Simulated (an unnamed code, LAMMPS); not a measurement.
# Amorphous carbon (330 atoms): cost and accuracy of settings

Aim: see how far forces, energy and pressure of amorphous carbon (330 atoms) move when the settings change, and what each change costs. A setting counts as converged where the r.m.s. difference of forces stays under 1 % of the r.m.s. force.

Calculated with the unnamed code; Kohn-Sham DFT, PBE, PAW (set soft_2), plane waves.

## Step 1: Set-up

The cell holds 330 atoms: 330 C. Cell: a = 13.113 Å, b = 13.113 Å, c = 13.113 Å, α = 90.0°, β = 90.0°, γ = 90.0°. 330 atoms (330 C) placed at random at 2.92 g/cm³, melted at 6000 K for 10 ps at fixed volume with the Tersoff potential (Tersoff, Phys. Rev. B 39, 5566 (1989)). Quenched from 6000 K to 300 K at 100 K/ps and fixed volume, held 5 ps, then minimised at fixed cell.

What the set-up can't give: The quench rate of 100 K/ps far exceeds what a furnace or splat quench reaches, so expect more defects and frozen-in strain than in a real sample. The starting topology of bonds comes from the classical model, and needn't be the one that DFT or experiment would give. Only the Γ point is sampled, in a cell whose shortest periodic width is 13 Å.

## Step 2: Making the structure

A classical potential makes the cell.

This step: classical MD, Tersoff potential (Tersoff, Phys. Rev. B 39, 5566 (1989)) (LAMMPS 22 Jul 2025 - Update 4).

in.lmp reads:

```
# melt-quench of C330
units metal
atom_style atomic
boundary p p p
region box block 0 13.1130 0 13.1130 0 13.1130
create_box 1 box
mass 1 12.0110   # C
create_atoms 1 random 330 710519 NULL overlap 1.37 maxtry 2000
pair_style tersoff
pair_coeff * * SiCGe.tersoff C
neigh_modify delay 0 every 1 check yes
thermo_style custom step time temp pe press density
thermo_modify norm yes
timestep 0.0005
thermo 100
min_style cg
minimize 1e-4 1e-4 200 2000
reset_timestep 0
velocity all create 6000 710520 mom yes dist gaussian
fix lim all nve/limit 0.05
fix lan all langevin 6000 6000 0.05 710521 zero yes
thermo 500
run 1000 post no
unfix lim
unfix lan
thermo 3333
fix md all nvt temp 6000 6000 0.05
run 20000 post no
unfix md
thermo 11400
fix md all nvt temp 6000 300 0.05
run 114000 post no
unfix md
thermo 5000
fix md all nvt temp 300 300 0.05
run 10000 post no
unfix md
thermo 100
min_style cg
minimize 0 1e-3 2000 20000
write_dump all custom glass.dump id type xs ys zs modify sort id
```

Run with:

```
> lmp -in in.lmp -log none -nocite
```

Numbers of over 12 decimals in the logs are rounded to 6 here.

The program printed:

```text
LAMMPS (22 Jul 2025 - Update 4)
Created orthogonal box = (0 0 0) to (13.113 13.113 13.113)
Created 330 atoms
   Step          Time           Temp          PotEng         Press         Density
         0   0              0             -2.652449       955470.9       2.9190127
        63   0.0315         0             -5.8561688      151253.62      2.9190127
Minimization stats:
  Stopping criterion = energy tolerance
  Energy initial, next-to-last, final =
     -2.65244902137559  -5.85574304609029  -5.85616879682487
  Force two-norm initial, final = 286.56486 27.883004
  Iterations, force evaluations = 63 111
   Step          Time           Temp          PotEng         Press         Density
         0   0              6000          -5.8561688      272125.34      2.9190127
       500   0.25           6073.4805     -5.7214355      321315.25      2.9190127
[... 11 lines left out ...]
   Step          Time           Temp          PotEng         Press         Density
[... 12 lines left out ...]
   Step          Time           Temp          PotEng         Press         Density
[... 3 lines left out ...]
   Step          Time           Temp          PotEng         Press         Density
    145000   72.5           280.66726     -6.9200306      16539.393      2.9190127
    145100   72.55          280.66726     -6.9620871      12137.886      2.9190127
    145200   72.6           280.66726     -6.9620971      12380.463      2.9190127
    145295   72.6475        280.66726     -6.9620977      12321.109      2.9190127
Minimization stats:
  Stopping criterion = linesearch alpha is zero
  Energy initial, next-to-last, final =
     -6.92003060621385  -6.96209770219826  -6.96209770219826
  Force two-norm initial, final = 42.594388 0.014040959
  Iterations, force evaluations = 295 1802
```

## Step 3: Plane-wave single point

This run is the reference for what follows, at a cutoff of 420 eV.

input.yaml reads:

```yaml
crystal:
  lattice:
    - [13.113, 0.0, 0.0]
    - [0.0, 13.113, 0.0]
    - [0.0, 0.0, 13.113]
  atoms:
    - { symbol: C, position: [0.21949, 0.32773, 0.99145] }
    - { symbol: C, position: [0.58525, 0.87168, 0.68048] }
    - { symbol: C, position: [0.56112, 0.71113, 0.82328] }
    - { symbol: C, position: [0.00881, 0.54582, 0.60643] }
    - { symbol: C, position: [0.88775, 0.65647, 0.44584] }
    - { symbol: C, position: [0.53496, 0.15767, 0.04803] }
    - { symbol: C, position: [0.50164, 0.73032, 0.04141] }
    - { symbol: C, position: [0.52083, 0.32793, 0.94678] }
    - { symbol: C, position: [0.78464, 0.62227, 0.09589] }
    - { symbol: C, position: [0.94625, 0.69274, 0.0588] }
    - { symbol: C, position: [0.07948, 0.21292, 0.28408] }
    - { symbol: C, position: [0.06518, 0.81374, 0.39039] }
    - { symbol: C, position: [0.69548, 0.60428, 0.36199] }
    - { symbol: C, position: [0.14706, 0.67147, 0.29652] }
    - { symbol: C, position: [0.85013, 0.55305, 0.69733] }
    - { symbol: C, position: [0.63179, 0.90083, 0.84736] }
    - { symbol: C, position: [0.35701, 0.9152, 0.72306] }
    - { symbol: C, position: [0.9339, 0.50388, 0.33247] }
    - { symbol: C, position: [0.12848, 0.58963, 0.36689] }
    - { symbol: C, position: [0.36835, 0.48251, 0.98543] }
    - { symbol: C, position: [0.04431, 0.41049, 0.88146] }
    - { symbol: C, position: [0.63414, 0.04408, 0.16992] }
    - { symbol: C, position: [0.67053, 0.77254, 0.26421] }
    - { symbol: C, position: [0.03708, 0.34371, 0.97606] }
    - { symbol: C, position: [0.58802, 0.41708, 0.4465] }
    - { symbol: C, position: [0.82946, 0.4246, 0.10753] }
    - { symbol: C, position: [0.50525, 0.34387, 0.75015] }
    - { symbol: C, position: [0.05324, 0.74001, 0.92925] }
    - { symbol: C, position: [0.05431, 0.92458, 0.5899] }
    - { symbol: C, position: [0.81373, 0.30035, 0.24494] }
    - { symbol: C, position: [0.29276, 0.47537, 0.89519] }
    - { symbol: C, position: [0.15144, 0.47775, 0.34485] }
    [... 292 atom lines left out ...]
    - { symbol: C, position: [0.23388, 0.76968, 0.67009] }
    - { symbol: C, position: [0.69421, 0.57268, 0.07745] }
    - { symbol: C, position: [0.62849, 0.59602, 0.99868] }
    - { symbol: C, position: [0.66551, 0.44882, 0.5458] }
    - { symbol: C, position: [0.11468, 0.00512, 0.74115] }
    - { symbol: C, position: [0.20342, 0.35408, 0.79228] }
kpoints:
  mp_grid: { grid: [1, 1, 1] }
hamiltonian:
  xc: pbe
scf:
  occupations: { method: fermi_dirac, width: 0.025 }
output:
  forces: true
  stress: true
  populations: true
  dos:
    method: { smearing: { sigma: 0.15 } }
    de: 0.1
    projected: { site_lists: { C: [C] } }
  eigenvalues: true
  write_density: true
  write_potential: true
  volumetric_format: npy
```

Run with:

```
> dft run input.yaml --threads 4 --pin off --max-ram 8192MiB --backend cpu --events-out ev --progress --plain --runs-dir out
```

The program printed:

```text
Engine: dft, x86_64-unknown-linux-gnu
Pseudopotentials: kind: paw
Pseudopotential: C, paw, valence charge 4, recommended cutoff 420 eV (normal), C.paw
[... 5 lines on functional and potentials left out ...]
Crystal: 330 atoms, lattice volume = 2254.790 Å³
Basis set: ecut = 420 eV, 43867 PW (Γ), exchange–correlation on 180×180×180 points (8 copies of the dense FFT grid, shifted against one another)
Bands: 990, of which v1, the nominal top of the filled ones, is band 660 counted from 1 (659 counted from 0)
Symmetry: 1 space group operations
Space group: P1 (ITA 1), of the structure as read, at distance tolerance 1.3e-4 Å
k-points: 1
[... 3 lines on functional and potentials left out ...]
Initial density: superposition of atomic densities (neutral atoms: chi_scale 0, normalization atom), corrected by the library's trained network
Initial wavefunctions: pseudopotential atomic-orbital guess
Functional: x = pbe(κ = 0.804, μ = 0.219515), c = pbe(β = 0.066725)
SCF iter   1: F=—  HF=-82488.133768 eV  |F-HF|=—  |Δ(HF+E_count)|=         —  Δρ=1.63e-2  dr2=1.58e1  ethr=1.77e-3  ⟨swp⟩=6.0  Hψ=4008  notcnv=0  defer=276
preconditioner: auto → Resta (q_TF=auto, 2.495 Å⁻¹)  ε∞=4.7  [insulator: Δε(μ)=0.072 eV  Ē_g=14.770 eV  σ=0.025 eV  W_gap=0.61  n_scr=618 (ndim 8)  ℏωp=28.4 eV  f_vac=0.001  D(μ)=49.22/eV (n_scr^D=304)  ε∞_Penn≈4.7]
SCF iter   2: F=—  HF=-82486.766273 eV  |F-HF|=—  |Δ(HF+E_count)|=    1.37e0  Δρ=7.76e-3  dr2=2.98e0  ethr=1.20e-3  ⟨swp⟩=1.0  Hψ=1139  notcnv=0  defer=283
SCF iter   3: F=—  HF=-82486.376749 eV  |F-HF|=—  |Δ(HF+E_count)|=   3.90e-1  Δρ=1.78e-3  dr2=7.20e-2  ethr=2.26e-4  ⟨swp⟩=3.0  Hψ=1189  notcnv=0  defer=292
SCF iter   4: F=—  HF=-82486.366917 eV  |F-HF|=—  |Δ(HF+E_count)|=   9.83e-3  Δρ=4.25e-4  dr2=5.05e-3  ethr=5.46e-6  ⟨swp⟩=3.0  Hψ=1647  notcnv=0  defer=292
SCF iter   5: F=—  HF=-82486.366742 eV  |F-HF|=—  |Δ(HF+E_count)|=   1.75e-4  Δρ=1.00e-4  dr2=3.50e-4  ethr=3.83e-7  ⟨swp⟩=3.0  Hψ=1281  notcnv=0  defer=292
SCF iter   6: F=—  HF=-82486.366794 eV  |F-HF|=—  |Δ(HF+E_count)|=   5.21e-5  Δρ=3.11e-5  dr2=3.64e-5  ethr=2.65e-8  ⟨swp⟩=3.0  Hψ=1432  notcnv=0  defer=292
SCF iter   7: F=—  HF=-82486.367701 eV  |F-HF|=—  |Δ(HF+E_count)|=   9.07e-4  Δρ=9.79e-6  dr2=4.60e-6  ethr=2.76e-9  ⟨swp⟩=3.0  Hψ=1714  notcnv=0  defer=292
SCF iter   8: F=—  HF=-82486.367702 eV  |F-HF|=—  |Δ(HF+E_count)|=   8.09e-7  Δρ=2.92e-6  dr2=3.77e-7  ethr=3.49e-10  ⟨swp⟩=2.0  Hψ=777  notcnv=0  defer=292
SCF iter   9: F=-82486.367702 eV  HF=-82486.367702 eV  |F-HF|=2.39e-9  |Δ(HF+E_count)|=   8.63e-8  Δρ=7.60e-7  dr2=2.02e-8  ethr=7.58e-12  ⟨swp⟩=21.0  Hψ=7895  notcnv=0
SCF 1 converged in 9 iterations: F = -82486.367702 eV  dr2 = 2.02e-8
  greatest PAW one-centre occupation: 0.697 electrons in one spin orbital (limit 2), on the C atom at site 311 (counted from 0), in its partial waves of l = 0
SCF converged after 9 iterations
Free energy (F): -82486.367702 eV
Harris-Foulkes:  -82486.367702 eV  (|F-HF|=2.39e-9)
Internal energy: -82486.240313 eV  (E = F + TS)
E sigma→0 (E₀):  -82486.304007 eV
Entropy (-TS):   -0.127389 eV (-0.386 meV/atom)
Fermi energy:    10.847428 eV
--- Per-component energies (eV) ---
  E_band       = 2158.767733
  E_kinetic    = 29717.794693
  E_local      = -31157.386966  (includes V_loc(G=0)·N_el)
  E_nonlocal   = 8881.489652
  E_hartree    = 8220.074257
  E_xc         = -15807.603054
  E_vxc        = -19593.939372  (∫ρ·V_xc dr)
  E_paw        = -32690.084901  (= ΣΔE_a)
  E_vpaw       = -2129.340481  (= ΣTr[D̂ρ^β])
  E_aug_tail   = 0.002430  (compensation charges beyond the density's cutoff)
  E_ewald      = -49650.526424
  E_smearing   = -0.127389  (= −TS)
  E_closure    = -0.000000  (closes the sum)
  Σ components = -82486.367702   (vs F -82486.367702, Δ=0.00e0)
--- Forces (eV/Å), atoms counted from 1 ---
  atom   1  C     -2.71647922     0.05998677    -0.21057967
  atom   2  C      1.25081751    -0.88893437     1.68472200
  atom   3  C     -1.35670533    -0.22569402    -1.73652059
  atom   4  C     -0.40436875     1.38908191     0.46975449
  atom   5  C      0.93568331     0.62318747    -2.34313026
  atom   6  C      0.33070390    -1.00287867     1.72245694
  atom   7  C     -0.81399925     2.04987638     0.68810664
  atom   8  C     -0.52108567     0.57427815    -3.35441254
  atom   9  C      1.27732096    -1.47748254    -1.31691666
  atom  10  C     -2.21297002     0.39464915     4.73513227
  atom  11  C      0.42778406    -2.07636075     1.00023931
  atom  12  C      0.64116703     1.94473129     0.06631357
  atom  13  C      1.39002841     1.07768346    -0.07949153
  atom  14  C     -1.68540454     0.13189549     0.58564749
[...]
atom 329  C      0.63877645    -0.86235487     0.12290850
  atom 330  C     -4.06457920     0.44299767     0.10116585
  max |Σ_I F_I| component: 1.87e-5 eV/Å
--- Stress (GPa, compression-positive) ---
        0.448681      -0.110311      -2.021038
       -0.110311      -2.898458       2.434461
       -2.021038       2.434461      -3.561930
  P = ⅓ Tr σ = -2.0039 GPa (-20.039 kbar)
--- Band table (eV) ---
  k-point 0: bands = ["-10.3954", "-9.9317", "-9.8501", "-9.7986", [... 974 levels ...], "20.2794", "20.2990", "20.3124", "20.3446", "20.3496", "20.3570", "20.3840", "20.4044", "20.4165", "20.4325", "20.4485", "20.4735"]
--- Löwdin populations: 330 sites ---
  site symbol       q [e]
     0      C      3.9868
     1      C      3.9923
     2      C      3.9584
[...]
329      C      3.9712
  spilling = 0.006282 (of n_electrons = 1320.000000)
```

Run time: 93 s. Hardware: 4 threads of Intel Xeon Platinum 8559C (Emerald Rapids), shared host; peak memory 4.8 GiB; 5.9 min of CPU time.

Reading the cycles: dr2 is the Hartree energy of the density residual (eV), the measure of convergence; HF is the Harris–Foulkes estimate of the energy, which meets the free energy F at convergence.

The run gave:

```yaml
free_energy: -82486.3677 eV
free_energy_per_atom: -249.9587 eV/atom
scf_cycles: 9
pressure: -2.004 GPa
r_m_s_force_component: 1.349 eV/Å
longest_force: 6.202 eV/Å
fermi_energy: 10.85 eV
levels_partly_filled_by_over_2_per_cent: 7
spilling_of_the_projection: 0.006282
```

The r.m.s. force component of 1.3 eV/Å and the pressure of -2.0 GPa set the scale for the differences below.

## Step 4: Dispersion D4

Semilocal functionals miss long-range dispersion, so a term for it is added. Such a term doesn't depend on the density, so the levels stay.

This step: Kohn-Sham DFT, PBE+D4, PAW (set soft_2), plane waves (unnamed code).

Changes to input.yaml since step 3:

```diff
@@ -11,2 +11,3 @@
   xc: pbe
+  dispersion: d4
 scf:
@@ -22,4 +23 @@
   eigenvalues: true
-  write_density: true
-  write_potential: true
-  volumetric_format: npy
```

The program printed:

```text
[...]
Crystal: 330 atoms, lattice volume = 2254.790 Å³
Basis set: ecut = 420 eV, 43867 PW (Γ), exchange–correlation on 180×180×180 points (8 copies of the dense FFT grid, shifted against one another)
Bands: 990, of which v1, the nominal top of the filled ones, is band 660 counted from 1 (659 counted from 0)
Symmetry: 1 space group operations
[...]
k-points: 1
[...]
SCF iter   1: F=—  HF=-82557.946390 eV  |F-HF|=—  |Δ(HF+E_count)|=         —  Δρ=1.63e-2  dr2=1.58e1  ethr=1.77e-3  ⟨swp⟩=6.0  Hψ=4008  notcnv=0  defer=276
[...]
SCF iter   8: F=—  HF=-82556.180324 eV  |F-HF|=—  |Δ(HF+E_count)|=   8.09e-7  Δρ=2.92e-6  dr2=3.77e-7  ethr=3.49e-10  ⟨swp⟩=2.0  Hψ=777  notcnv=0  defer=292
SCF iter   9: F=-82556.180324 eV  HF=-82556.180324 eV  |F-HF|=2.40e-9  |Δ(HF+E_count)|=   8.63e-8  Δρ=7.59e-7  dr2=2.02e-8  ethr=7.58e-12  ⟨swp⟩=16.0  Hψ=5246  notcnv=0
WARN: dispersion: an atom stands within reach of a switch of its C6 between two reference coordination numbers of its element: through that C6 alone, e_disp changes by 0.025 eV or more while the distances to its neighbours run over a stretch of 0.05 Å that contains this geometry (sites counted from 0 in the run's list of atoms or, [...]
SCF 1 converged in 9 iterations: F = -82556.180324 eV  dr2 = 2.02e-8
[...]
SCF converged after 9 iterations
Free energy (F): -82556.180324 eV
[...]
Internal energy: -82556.052935 eV  (E = F + TS)
E sigma→0 (E₀):  -82556.116629 eV
Entropy (-TS):   -0.127389 eV (-0.386 meV/atom)
Fermi energy:    10.847428 eV
[...]
Σ components = -82556.180324   (vs F -82556.180324, Δ=0.00e0)
--- Forces (eV/Å), atoms counted from 1 ---
  atom   1  C     -2.71637572     0.05733903    -0.21533885
  atom   2  C      1.25798219    -0.89382060     1.69075483
  atom   3  C     -1.53503369    -0.38885665    -1.52278330
  atom   4  C     -0.39763976     1.38602147     0.48286069
[...]
atom 330  C     -4.07177532     0.44555521     0.10974137
  max |Σ_I F_I| component: 1.65e-5 eV/Å
--- Stress (GPa, compression-positive) ---
       -3.159620      -0.043564      -1.970161
       -0.043564      -6.627346       2.507032
       -1.970161       2.507032      -7.409278
  P = ⅓ Tr σ = -5.7321 GPa (-57.321 kbar)
--- Band table (eV) ---
[...]
--- Löwdin populations: 330 sites ---
  site symbol       q [e]
     0      C      3.9868
     1      C      3.9923
     2      C      3.9584
[...]
329      C      3.9712
  spilling = 0.006282 (of n_electrons = 1320.000000)
```

Wall time 96 s (4 threads); peak memory 4.8 GiB.

The program notes that the dispersion model switches parameters near this geometry.

Forces differ from the reference by 70 meV/Å r.m.s., 5.2 % of their size; the pressure by -3.7 GPa. The program warns that the dispersion model switches parameters near this geometry, so part of the change in forces and pressure may be an artefact.

## Step 5: Functional LDA

LDA has no gradient correction and tends to overbind.

This step: Kohn-Sham DFT, LDA, PAW (set soft_2), plane waves (unnamed code).

input.yaml, the sections that differ from step 4:

```yaml
hamiltonian:
  xc: lda
output:
  forces: true
  stress: true
  populations: intrinsic
  dos:
    method: { smearing: { sigma: 0.1 } }
    de: 0.1
    projected: { site_lists: { C: [C] } }
  eigenvalues: true
# crystal, kpoints, scf: as in step 4
```

The program printed:

```text
[...]
Crystal: 330 atoms, lattice volume = 2254.790 Å³
Basis set: ecut = 420 eV, 43867 PW (Γ)
Bands: 990, of which v1, the nominal top of the filled ones, is band 660 counted from 1 (659 counted from 0)
Symmetry: 1 space group operations
[...]
k-points: 1
[...]
SCF iter   1: F=—  HF=-79887.964497 eV  |F-HF|=—  |Δ(HF+E_count)|=         —  Δρ=1.71e-2  dr2=1.60e1  ethr=1.77e-3  ⟨swp⟩=6.0  Hψ=4009  notcnv=0  defer=276
[...]
SCF iter   8: F=—  HF=-79885.809805 eV  |F-HF|=—  |Δ(HF+E_count)|=   1.42e-7  Δρ=2.69e-6  dr2=3.38e-7  ethr=3.20e-10  ⟨swp⟩=2.0  Hψ=727  notcnv=0  defer=292
SCF iter   9: F=-79885.809805 eV  HF=-79885.809805 eV  |F-HF|=1.15e-8  |Δ(HF+E_count)|=   6.82e-9  Δρ=8.10e-7  dr2=2.15e-8  ethr=7.58e-12  ⟨swp⟩=16.0  Hψ=5262  notcnv=0
SCF 1 converged in 9 iterations: F = -79885.809805 eV  dr2 = 2.15e-8
[...]
SCF converged after 9 iterations
Free energy (F): -79885.809805 eV
[...]
Internal energy: -79885.683061 eV  (E = F + TS)
E sigma→0 (E₀):  -79885.746433 eV
Entropy (-TS):   -0.126744 eV (-0.384 meV/atom)
Fermi energy:    10.571812 eV
[...]
Σ components = -79885.809805   (vs F -79885.809805, Δ=0.00e0)
--- Forces (eV/Å), atoms counted from 1 ---
  atom   1  C     -2.78855047     0.03374438    -0.19507696
  atom   2  C      1.35585589    -0.83796682     1.65086270
  atom   3  C     -1.32155637    -0.19339837    -1.82704142
  atom   4  C     -0.44217040     1.31498737     0.46604624
[...]
atom 330  C     -4.04830768     0.56226235     0.12607978
  max |Σ_I F_I| component: 4.72e-5 eV/Å
--- Stress (GPa, compression-positive) ---
      -11.121147      -0.023863      -1.859865
       -0.023863     -14.550483       2.305035
       -1.859865       2.305035     -15.220274
  P = ⅓ Tr σ = -13.6306 GPa (-136.306 kbar)
--- Band table (eV) ---
[...]
--- intrinsic populations: 330 sites ---
  site symbol       q [e]
     0      C      4.0082
     1      C      4.0164
     2      C      3.9795
[...]
329      C      3.9961
  spilling = 0.000000 (of n_electrons = 1320.000000)
```

The job ended after 61 s (4 threads; peak memory 4.7 GiB; 3.9 min of CPU time).

Forces differ from the reference by 53 meV/Å r.m.s., 3.9 % of their size; the pressure by -12 GPa.

[end of part 1 of 2]

[Logs are printed without paths, hosts, clocks, repeated set-up lines and the standing remarks that a program may print on its own settings, such as how far it seeks lower states.]

[Hosts, paths, dates, database ids (printed as entryN), source tags and the programs' standing remarks are cut or masked in the printed files.]
